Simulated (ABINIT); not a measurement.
# Mg2Si (Fm-3m): G0W0 with ABINIT, start to end, part 2 of 3

How does a plane-wave GW calculation on Mg2Si (Fm-3m) run from the first input to the gap?

ABINIT 10.8.3; PBEsol and many-body steps on it, plane waves. Known limits of the many-body steps: not at the basis limit; mesh may overstate the screening; coarse k mesh.

So far. Step 2 (Ground state): The gap is indirect, with the least direct gap 1.67 eV higher.

## 3. Bands along the symmetry lines

Level of this step: DFT, PBEsol, plane waves, norm-conserving pseudopotentials (ABINIT).

Levels along a band path, at the cheap level, show where the edges lie and whether the meshes to come will hold them.

run.abi

```
acell 3*1.0 Angstrom
rprim 
  -0.000000000000 3.175000000000 3.175000000000
  3.175000000000 -0.000000000000 3.175000000000
  3.175000000000 3.175000000000 -0.000000000000
ntypat 2
znucl 12 14
natom 3
typat 1 1 2
xred 
  0.250000000000 0.250000000000 0.250000000000
  0.750000000000 0.750000000000 0.750000000000
  0.000000000000 0.000000000000 0.000000000000
pp_dirpath "pseudos"
pseudos "Mg.upf, Si.upf"
ecut 38
iscf -2
irdden 1
kptopt 0
nkpt 50
kpt 
  0.00000000 0.00000000 0.00000000
  0.06250000 0.00000000 0.06250000
  0.12500000 0.00000000 0.12500000
  0.18750000 0.00000000 0.18750000
  0.25000000 0.00000000 0.25000000
  0.31250000 0.00000000 0.31250000
  0.37500000 0.00000000 0.37500000
  0.43750000 0.00000000 0.43750000
  0.50000000 0.00000000 0.50000000
  0.51562500 0.03125000 0.51562500
  0.53125000 0.06250000 0.53125000
  0.54687500 0.09375000 0.54687500
  0.56250000 0.12500000 0.56250000
  0.57812500 0.15625000 0.57812500
  0.59375000 0.18750000 0.59375000
  0.60937500 0.21875000 0.60937500
  0.62500000 0.25000000 0.62500000
  0.37500000 0.37500000 0.75000000
  0.32812500 0.32812500 0.65625000
  0.28125000 0.28125000 0.56250000
  0.23437500 0.23437500 0.46875000
  0.18750000 0.18750000 0.37500000
  0.14062500 0.14062500 0.28125000
  0.09375000 0.09375000 0.18750000
  0.04687500 0.04687500 0.09375000
  0.00000000 0.00000000 0.00000000
  0.06250000 0.06250000 0.06250000
  0.12500000 0.12500000 0.12500000
  0.18750000 0.18750000 0.18750000
  0.25000000 0.25000000 0.25000000
  0.31250000 0.31250000 0.31250000
  0.37500000 0.37500000 0.37500000
  0.43750000 0.43750000 0.43750000
  0.50000000 0.50000000 0.50000000
  0.50000000 0.46875000 0.53125000
  0.50000000 0.43750000 0.56250000
  0.50000000 0.40625000 0.59375000
  0.50000000 0.37500000 0.62500000
  0.50000000 0.34375000 0.65625000
  0.50000000 0.31250000 0.68750000
  0.50000000 0.28125000 0.71875000
  0.50000000 0.25000000 0.75000000
  0.50000000 0.21875000 0.71875000
  0.50000000 0.18750000 0.68750000
  0.50000000 0.15625000 0.65625000
  0.50000000 0.12500000 0.62500000
  0.50000000 0.09375000 0.59375000
  0.50000000 0.06250000 0.56250000
  0.50000000 0.03125000 0.53125000
  0.50000000 0.00000000 0.50000000
istwfk *1
nband 22
nbdbuf 5
tolwfr 1e-07
nstep 50
prtwf 0
prtvol 0
indata_prefix "in"
outdata_prefix "out"
tmpdata_prefix "tmp"
```

On the command line:

```bash
$ OMP_NUM_THREADS=1 mpirun -n 4 abinit run.abi > log
```

Numbers of over 12 decimals in the logs are rounded to 6 here.

The log of the run:

```text
.Version 10.8.3 of ABINIT. v10.8.2 released Aug 2026.

 Symmetries : space group Fm -3 m (#225); Bravais cF (face-center cubic)
[... echo of the input left out ...]
== DATASET  1 ==================================================================
-   mpi_nproc: 4, omp_nthreads: 1 (-1 if OMP is not activated)

--- !DatasetInfo
iteration_state: {dtset: 1, }
dimensions: {natom: 3, nkpt: 50, mband: 22, nsppol: 1, nspinor: 1, nspden: 1, mpw: 4909, }
cutoff_energies: {ecut:  38.0, pawecutdg:  -1.0, }
electrons: {nelect:   2.40000000E+01, charge:   0.00000000E+00, occopt:   1.00000000E+00, tsmear:   1.00000000E-02, }

 Real(R)+Recip(G) space primitive vectors, cartesian coordinates (Bohr,Bohr^-1):
 R(1)=  0.0000000  5.9998804  5.9998804  G(1)= -0.0833350  0.0833350  0.0833350
 R(2)=  5.9998804  0.0000000  5.9998804  G(2)=  0.0833350 -0.0833350  0.0833350
 R(3)=  5.9998804  5.9998804  0.0000000  G(3)=  0.0833350  0.0833350 -0.0833350
 Unit cell volume ucvol=  4.3197418E+02 bohr^3
 Angles (23,13,12)=  6.00000000E+01  6.00000000E+01  6.00000000E+01 degrees

 getcut: wavevector=  0.0000  0.0000  0.0000  ngfft=  48  48  48
         ecut(hartree)=     38.000   => boxcut(ratio)=   2.03858

--- Pseudopotential description ------------------------------------------------
- Mg Generated using ONCVPSP code by D. R. Hamann
- 12.00000  10.00000  180301                  znucl, zion, pspdat
12 -116133 1 -1 1510                          pspcod,pspxc,lmax,lloc,mmax
     nproj     2     2     0
  pspatm : epsatm=    9.18226799
         --- l  ekb(1:nproj) -->
             0    2.230603   -0.826587
             1   -6.503151   -2.501445
 pspatm: atomic psp has been read  and splines computed

- Si Generated using ONCVPSP code by D. R. Hamann
- 14.00000   4.00000  180301                  znucl, zion, pspdat
12 -116133 2 -1 1510                          pspcod,pspxc,lmax,lloc,mmax
     nproj     2     2     2
  pspatm : epsatm=    7.86468660
         --- l  ekb(1:nproj) -->
             0    5.384426    0.843824
[...]
pspatm: atomic psp has been read  and splines computed

--------------------------------------------------------------------------------

================================================================================
 prteigrs : about to open file out_EIG
 Non-SCF case, kpt    1 (  0.00000  0.00000  0.00000), residuals and eigenvalues=
  1.58E-08  2.38E-08  1.18E-08  3.19E-08  5.43E-08  1.37E-08  1.59E-08  7.59E-08
  1.49E-08  2.60E-08  4.06E-08  9.36E-08  1.82E-08  3.74E-08  5.14E-08  7.93E-08
  1.57E-08  3.17E-08  4.28E-08  1.18E-08  5.35E-08  4.38E-07
 -2.6271E+00 -2.6270E+00 -1.4131E+00 -1.4131E+00 -1.4131E+00 -1.4126E+00
 -1.4126E+00 -1.4126E+00 -1.8248E-01  1.5301E-01  1.5301E-01  1.5301E-01
[...]
3.9049E-01  4.1869E-01  4.1869E-01  4.1869E-01
 Non-SCF case, kpt    2 (  0.06250  0.00000  0.06250), residuals and eigenvalues=
[...]
3.9947E-01  4.2197E-01  4.2197E-01  4.3824E-01
 Non-SCF case, kpt    3 (  0.12500  0.00000  0.12500), residuals and eigenvalues=
[...]
4.2313E-01  4.3197E-01  4.3197E-01  4.6605E-01
[...]
Non-SCF case, kpt   49 (  0.50000  0.03125  0.53125), residuals and eigenvalues=
[...]
Non-SCF case, kpt   50 (  0.50000  0.00000  0.50000), residuals and eigenvalues=
[...]
--- !ResultsGS
iteration_state: {dtset: 1, }
comment   : Summary of ground state results
lattice_vectors:
- [ -0.0000000,   5.9998804,   5.9998804, ]
- [  5.9998804,  -0.0000000,   5.9998804, ]
- [  5.9998804,   5.9998804,  -0.0000000, ]
lattice_lengths: [   8.48511,    8.48511,    8.48511, ]
lattice_angles: [ 60.000,  60.000,  60.000, ] # degrees, (23, 13, 12)
lattice_volume:   4.3197418E+02
convergence: {deltae:  0.000E+00, res2:  0.000E+00, residm:  9.886E-08, diffor:  0.000E+00, }
etotal    :  -1.22858664E+02
entropy   :   0.00000000E+00
fermie    :   1.53005412E-01
cartesian_stress_tensor: null
pressure_GPa: null
xred      :
- [  2.5000E-01,   2.5000E-01,   2.5000E-01, Mg]
- [  7.5000E-01,   7.5000E-01,   7.5000E-01, Mg]
- [  0.0000E+00,   0.0000E+00,   0.0000E+00, Si]
cartesian_forces: null
force_length_stats: {min: null, max: null, mean: null, }

 Integrated electronic density in atomic spheres:
 ------------------------------------------------
 Atom  Sphere_radius  Integrated_density
[...]
================================================================================

 ----iterations are completed or convergence reached----

 Mean square residual over all n,k,spin=   37.925E-09; max=  98.857E-09
 reduced coordinates (array xred) for    3 atoms
[...]
0.750000000000      0.750000000000      0.750000000000
       0.000000000000      0.000000000000      0.000000000000

 cartesian coordinates (angstrom) at end:
[...]
2      4.762500     4.762500     4.762500
    3      0.000000     0.000000     0.000000
 length scales=  1.889726125908  1.889726125908  1.889726125908 bohr
              =  1.000000000000  1.000000000000  1.000000000000 angstroms
 prteigrs : about to open file out_EIG
 Eigenvalues (hartree) for nkpt=  50  k points:
 kpt#   1, nband= 22, wtk=  1.00000, kpt=  0.0000  0.0000  0.0000 (reduced coord)
[...]
kpt#   2, nband= 22, wtk=  1.00000, kpt=  0.0625  0.0000  0.0625 (reduced coord)
[...]
kpt#   3, nband= 22, wtk=  1.00000, kpt=  0.1250  0.0000  0.1250 (reduced coord)
[...]
kpt#  49, nband= 22, wtk=  1.00000, kpt=  0.5000  0.0313  0.5313 (reduced coord)
[...]
0.44478    0.46174    0.48055    0.50134    0.50440    0.55374
 kpt#  50, nband= 22, wtk=  1.00000, kpt=  0.5000  0.0000  0.5000 (reduced coord)
  -2.62708   -2.62704   -1.41324   -1.41316   -1.41316   -1.41249   -1.41249   -1.41244
  -0.10893   -0.01071    0.08097    0.08097    0.15742    0.16716    0.44267    0.44267
   0.46165    0.46165    0.47605    0.48909    0.49852    0.54959

== END DATASET(S) ==============================================================
================================================================================

 -outvars: echo values of variables after computation  --------
            nband          22
             nkpt          50
          spgroup         225
 [... the other variables as echoed above ...]

 Calculation completed.
```

The job ended after 14 s (4 MPI ranks of Arm Neoverse V2, shared host; peak memory 0.35 GiB).

This step gave:

| Property | Result |
| --- | --- |
| gap | 0.1200 eV |
| k of the valence top | 0, 0, 0 |
| k of the conduction bottom | 0.5, 0, 0.5 |
| least direct gap | 1.793 eV |

The gap is 0.120 eV, as in the run before at this level.

Electronic bands along the path, in eV, zero at the top of the highest filled band:

```tsv
point	band 9	band 10	band 11	band 12	band 13	band 14	band 15	band 16
Γ	-9.13	0.00	0.00	0.00	1.79	2.53	2.53	2.53
halfway	-8.40	-2.44	-1.27	-1.27	1.19	1.71	4.77	4.77
X	-7.13	-4.46	-1.96	-1.96	0.12	0.39	7.88	7.88
halfway	-7.12	-4.35	-2.62	-1.88	0.32	1.23	7.00	7.28
U	-7.15	-4.03	-3.47	-1.64	0.64	2.95	5.82	6.07
jump to K	-7.15	-4.03	-3.47	-1.64	0.64	2.95	5.82	6.07
halfway	-8.33	-2.92	-1.98	-0.39	2.33	3.37	3.43	3.72
Γ	-9.13	0.00	0.00	0.00	1.79	2.53	2.53	2.53
halfway	-8.59	-2.81	-0.44	-0.44	1.62	2.99	2.99	4.76
L	-7.69	-4.79	-0.71	-0.71	1.23	2.51	2.51	4.90
halfway	-7.43	-4.40	-2.50	-1.49	2.11	2.36	4.48	5.02
W	-7.08	-3.62	-3.62	-2.69	2.61	3.55	3.55	3.85
halfway	-7.10	-4.24	-2.67	-2.39	1.10	1.48	5.82	6.00
X	-7.13	-4.46	-1.96	-1.96	0.12	0.39	7.88	7.88
```

The electronic bands as a text plot (rows in eV, shown from -8.0 to 3.9 only):

```
    3.6 |                       +++++                +   ++
    3.1 |  ++             +     +++      ++++       +   ++ +
    2.6 |+++++           +       ++++++++++  +++++++   + ++++
    2.1 | +++                 +++  +++  +++         +++++   +
    1.7 |+   +++        +   ++        ++   ++++   +++        +
    1.2 |     ++++     +   +                   +++           ++
    0.7 |       +++++ +  ++                                   +++
    0.2 |*         ++++++          ******                      ++
   -0.3 | ***                   ***  *  *******
   -0.8 |  ***              ****   **          ******
   -1.3 |     ****         *     ****    **         ***
   -1.8 |    *    *********     *          *         * *        *
   -2.3 |     **      *          **                   * **   ***
   -2.8 |              **     ***           *          *  ****
   -3.3 |       **       ** ****                        ** **
   -3.8 |         *       ****               **         *****
   -4.3 |          *******                     *      **     ****
   -4.8 |                                       ******
   -5.3 |
   -5.8 |
   -6.3 |
   -6.8 |
   -7.3 |          *********                          ***********
   -7.8 |         *         ****                ******
         Γ           X  U|K            Γ         L        W     X
```

## 4. Empty states on the mesh, 4×4×4 mesh, 211 bands

The sums over transitions need many empty states on a uniform mesh; this step solves for them.

run.abi

```
acell 3*1.0 Angstrom
rprim 
  -0.000000000000 3.175000000000 3.175000000000
  3.175000000000 -0.000000000000 3.175000000000
  3.175000000000 3.175000000000 -0.000000000000
ntypat 2
znucl 12 14
natom 3
typat 1 1 2
xred 
  0.250000000000 0.250000000000 0.250000000000
  0.750000000000 0.750000000000 0.750000000000
  0.000000000000 0.000000000000 0.000000000000
pp_dirpath "pseudos"
pseudos "Mg.upf, Si.upf"
ecut 38
ngkpt 4 4 4
nshiftk 1
shiftk 0 0 0
kptopt 1
chksymbreak 0
irdden 1
istwfk *1
nband 211
prtvol 0
optdriver 6
gwr_task "HDIAGO"
paral_kgb 0
occopt 1
indata_prefix "in"
outdata_prefix "out"
tmpdata_prefix "tmp"
```

The log of the run:

```text
[banner, memory and clock lines left out]
.Version 10.8.3 of ABINIT. v10.8.2 released Aug 2026.

 Symmetries : space group Fm -3 m (#225); Bravais cF (face-center cubic)
[... echo of the input left out ...]
== DATASET  1 ==================================================================
-   mpi_nproc: 4, omp_nthreads: 1 (-1 if OMP is not activated)

--- !DatasetInfo
iteration_state: {dtset: 1, }
dimensions: {natom: 3, nkpt: 8, mband: 211, nsppol: 1, nspinor: 1, nspden: 1, mpw: 4909, }
cutoff_energies: {ecut:  38.0, pawecutdg:  -1.0, }
electrons: {nelect:   2.40000000E+01, charge:   0.00000000E+00, occopt:   1.00000000E+00, tsmear:   1.00000000E-02, }

.Using double precision arithmetic; gwpc =  8

- Reading GS density from: in_DEN

--- Pseudopotential description ------------------------------------------------
- Mg Generated using ONCVPSP code by D. R. Hamann
- 12.00000  10.00000  180301                  znucl, zion, pspdat
12 -116133 1 -1 1510                          pspcod,pspxc,lmax,lloc,mmax
     nproj     2     2     0
  pspatm : epsatm=    9.18226799
         --- l  ekb(1:nproj) -->
             0    2.230603   -0.826587
             1   -6.503151   -2.501445
 pspatm: atomic psp has been read  and splines computed

- Si Generated using ONCVPSP code by D. R. Hamann
- 14.00000   4.00000  180301                  znucl, zion, pspdat
12 -116133 2 -1 1510                          pspcod,pspxc,lmax,lloc,mmax
     nproj     2     2     2
  pspatm : epsatm=    7.86468660
         --- l  ekb(1:nproj) -->
             0    5.384426    0.843824
             1    2.663259    0.615854
             2   -2.267219   -0.458043
 pspatm: atomic psp has been read  and splines computed

   6.29501342E+02                                ecore*ucvol(ha*bohr**3)

 Total charge density [el/Bohr^3]
)     Maximum=    3.3827E+00  at reduced coord.    0.7292    0.7708    0.7917
)     Minimum=    1.4164E-03  at reduced coord.    0.0000    0.0000    0.0000
   Integrated=    2.4000E+01

 === KS gaps after direct diagonalization ===
 Indirect band gap semiconductor
 Fundamental gap:     0.120 (eV)
   VBM:     4.163 (eV) at k: [ 0.0000E+00,  0.0000E+00,  0.0000E+00]
   CBM:     4.284 (eV) at k: [ 5.0000E-01,  5.0000E-01,  0.0000E+00]
 Direct gap:         1.793 (eV) at k: [ 0.0000E+00,  0.0000E+00,  0.0000E+00]

== END DATASET(S) ==============================================================

 -outvars: echo values of variables after computation  --------
           etotal      0.0000000000E+00
            nband         211
             nkpt           8
          spgroup         225
 [... the other variables as echoed above ...]

 Calculation completed.
```

Run time: 2.2 min. Hardware: 4 MPI ranks; peak memory 5.3 GiB; 8.6 min of CPU time.

Numbers from this step:

* gap: 0.1201 eV
* k of the valence top: 0, 0, 0
* k of the conduction bottom: 0.5, 0.5, 0
* least direct gap: 1.793 eV
* k points computed: 8
* lowest point of the top converged band, above the valence top: 108.6462 eV

On this mesh the gap is 0.120 eV.

## 5. Screening, 4×4×4 mesh, 203 bands, screening to 225.9 eV

The RPA dielectric matrix is built and inverted for each q.

This step: RPA screening on PBEsol, plane waves, norm-conserving pseudopotentials.

run.abi, as its differences from that of step 4:

```diff
@@ -21,10 +21,11 @@
 chksymbreak 0
-irdden 1
 istwfk *1
-nband 211
-prtvol 0
-optdriver 6
-gwr_task "HDIAGO"
-paral_kgb 0
 occopt 1
+irdwfk 1
+optdriver 3
+nband 203
+ecuteps 8.3
+inclvkb 2
+awtr 1
+symchi 1
 indata_prefix "in"
```

The log of the run:

```text
.Version 10.8.3 of ABINIT. v10.8.2 released Aug 2026.

 Symmetries : space group Fm -3 m (#225); Bravais cF (face-center cubic)
[... echo of the input left out ...]
== DATASET  1 ==================================================================
-   mpi_nproc: 4, omp_nthreads: 1 (-1 if OMP is not activated)

--- !DatasetInfo
iteration_state: {dtset: 1, }
dimensions: {natom: 3, nkpt: 8, mband: 203, nsppol: 1, nspinor: 1, nspden: 1, mpw: 4909, }
cutoff_energies: {ecut:  38.0, pawecutdg:  -1.0, }
electrons: {nelect:   2.40000000E+01, charge:   0.00000000E+00, occopt:   1.00000000E+00, tsmear:   1.00000000E-02, }

 SCREENING: Calculation of the susceptibility and dielectric matrices

 Based on a program developped by R.W. Godby, V. Olevano, G. Onida, and L. Reining.
 Incorporated in ABINIT by V. Olevano, G.-M. Rignanese, and M. Torrent.
.Using double precision arithmetic ; gwpc =  8

[... cell and pseudopotentials left out ...]
--------------------------------------------------------------------------------

 ==== K-mesh for the wavefunctions ====
 Number of points in the irreducible wedge :     8
[... list of points left out ...]
 Together with 48 symmetry operations and time-reversal symmetry
 yields    64 points in the full Brillouin Zone.

 ==== Q-mesh for the screening function ====
 Number of points in the irreducible wedge :     8
[... list of points left out ...]
 Together with 48 symmetry operations and time-reversal symmetry
 yields    64 points in the full Brillouin Zone.

 setmesh: FFT mesh size selected  =    36x   36x   36
          total number of points  =        46656

 vcoul_init : cutoff-mode = AUXILIARY_FUNCTION
 q-points for optical limit:   1
     1)      0.000010    0.000020    0.000030

- screening: taking advantage of time-reversal symmetry
- Maximum band index for partially occupied states nbvw = 12
- Remaining bands to be divided among processors   nbcw = 191
- Number of bands treated by each node ~47

 Number of electrons calculated from density =   24.0000; Expected =   24.0000
 average of density, n =  0.055559
 r_s =    1.6257
 omega_plasma =   22.7370 [eV]

 calculating chi0 at frequencies [eV] :
  1    0.000000E+00    0.000000E+00
  2    0.000000E+00    2.273696E+01

--------------------------------------------------------------------------------
  q-point number  1        q = ( 0.000000, 0.000000, 0.000000) [r.l.u.]
--------------------------------------------------------------------------------
[... chi0 elements left out ...]
 For q-point:  0.000010 0.000020 0.000030
  dielectric constant =  29.0047
  dielectric constant without local fields =  33.0224

  Average fulfillment of the sum rule on Im[epsilon] for q-point    1 :     68.89  [%]
[... wings left out ...]
  q-point number  2        q = ( 0.250000, 0.000000, 0.000000) [r.l.u.]
--------------------------------------------------------------------------------
[... chi0 elements left out ...]
  Average fulfillment of the sum rule on Im[epsilon] for q-point    2 :     74.63  [%]

 [... 6 further q-points ...]
```

Wall time 2 min (4 MPI ranks); peak memory 2 GiB; 7.9 min of CPU time.

Numbers from this step:

| Quantity | Value |
| --- | --- |
| ε∞ with local fields, on this mesh, along the program's q direction | 29.00 |
| the same without local fields | 33.02 |
| plasma frequency | 22.74 eV |
| plane waves in the screening matrix | 531 |

Local fields lower ε∞ by 12 %.

(Continued in part 3 of 3.)

[Paths, hosts, dates, memory and timing lines, banners, echoed tables and standing remarks are left out of the program output.]

[Logs are printed without paths, hosts, clocks, repeated set-up lines and the standing remarks that a program may print on its own settings, such as how far it seeks lower states.]

[Runs of the session that timed out or met a known fault of the program may be left out.]

[Hosts, paths, dates, database ids (printed as entryN), source tags and the programs' standing remarks are cut or masked in the printed files.]

[G0W0 gaps are taken among the corrected bands and points alone; a level outside them can change the order at an edge.]

[Where the unnamed code stands beside ABINIT at settings called matched, ABINIT's density can come from a denser mesh and the files from another edition; pairs whose starting gaps differed by over 0.03 eV were left out, so agreement reads better than it is.]
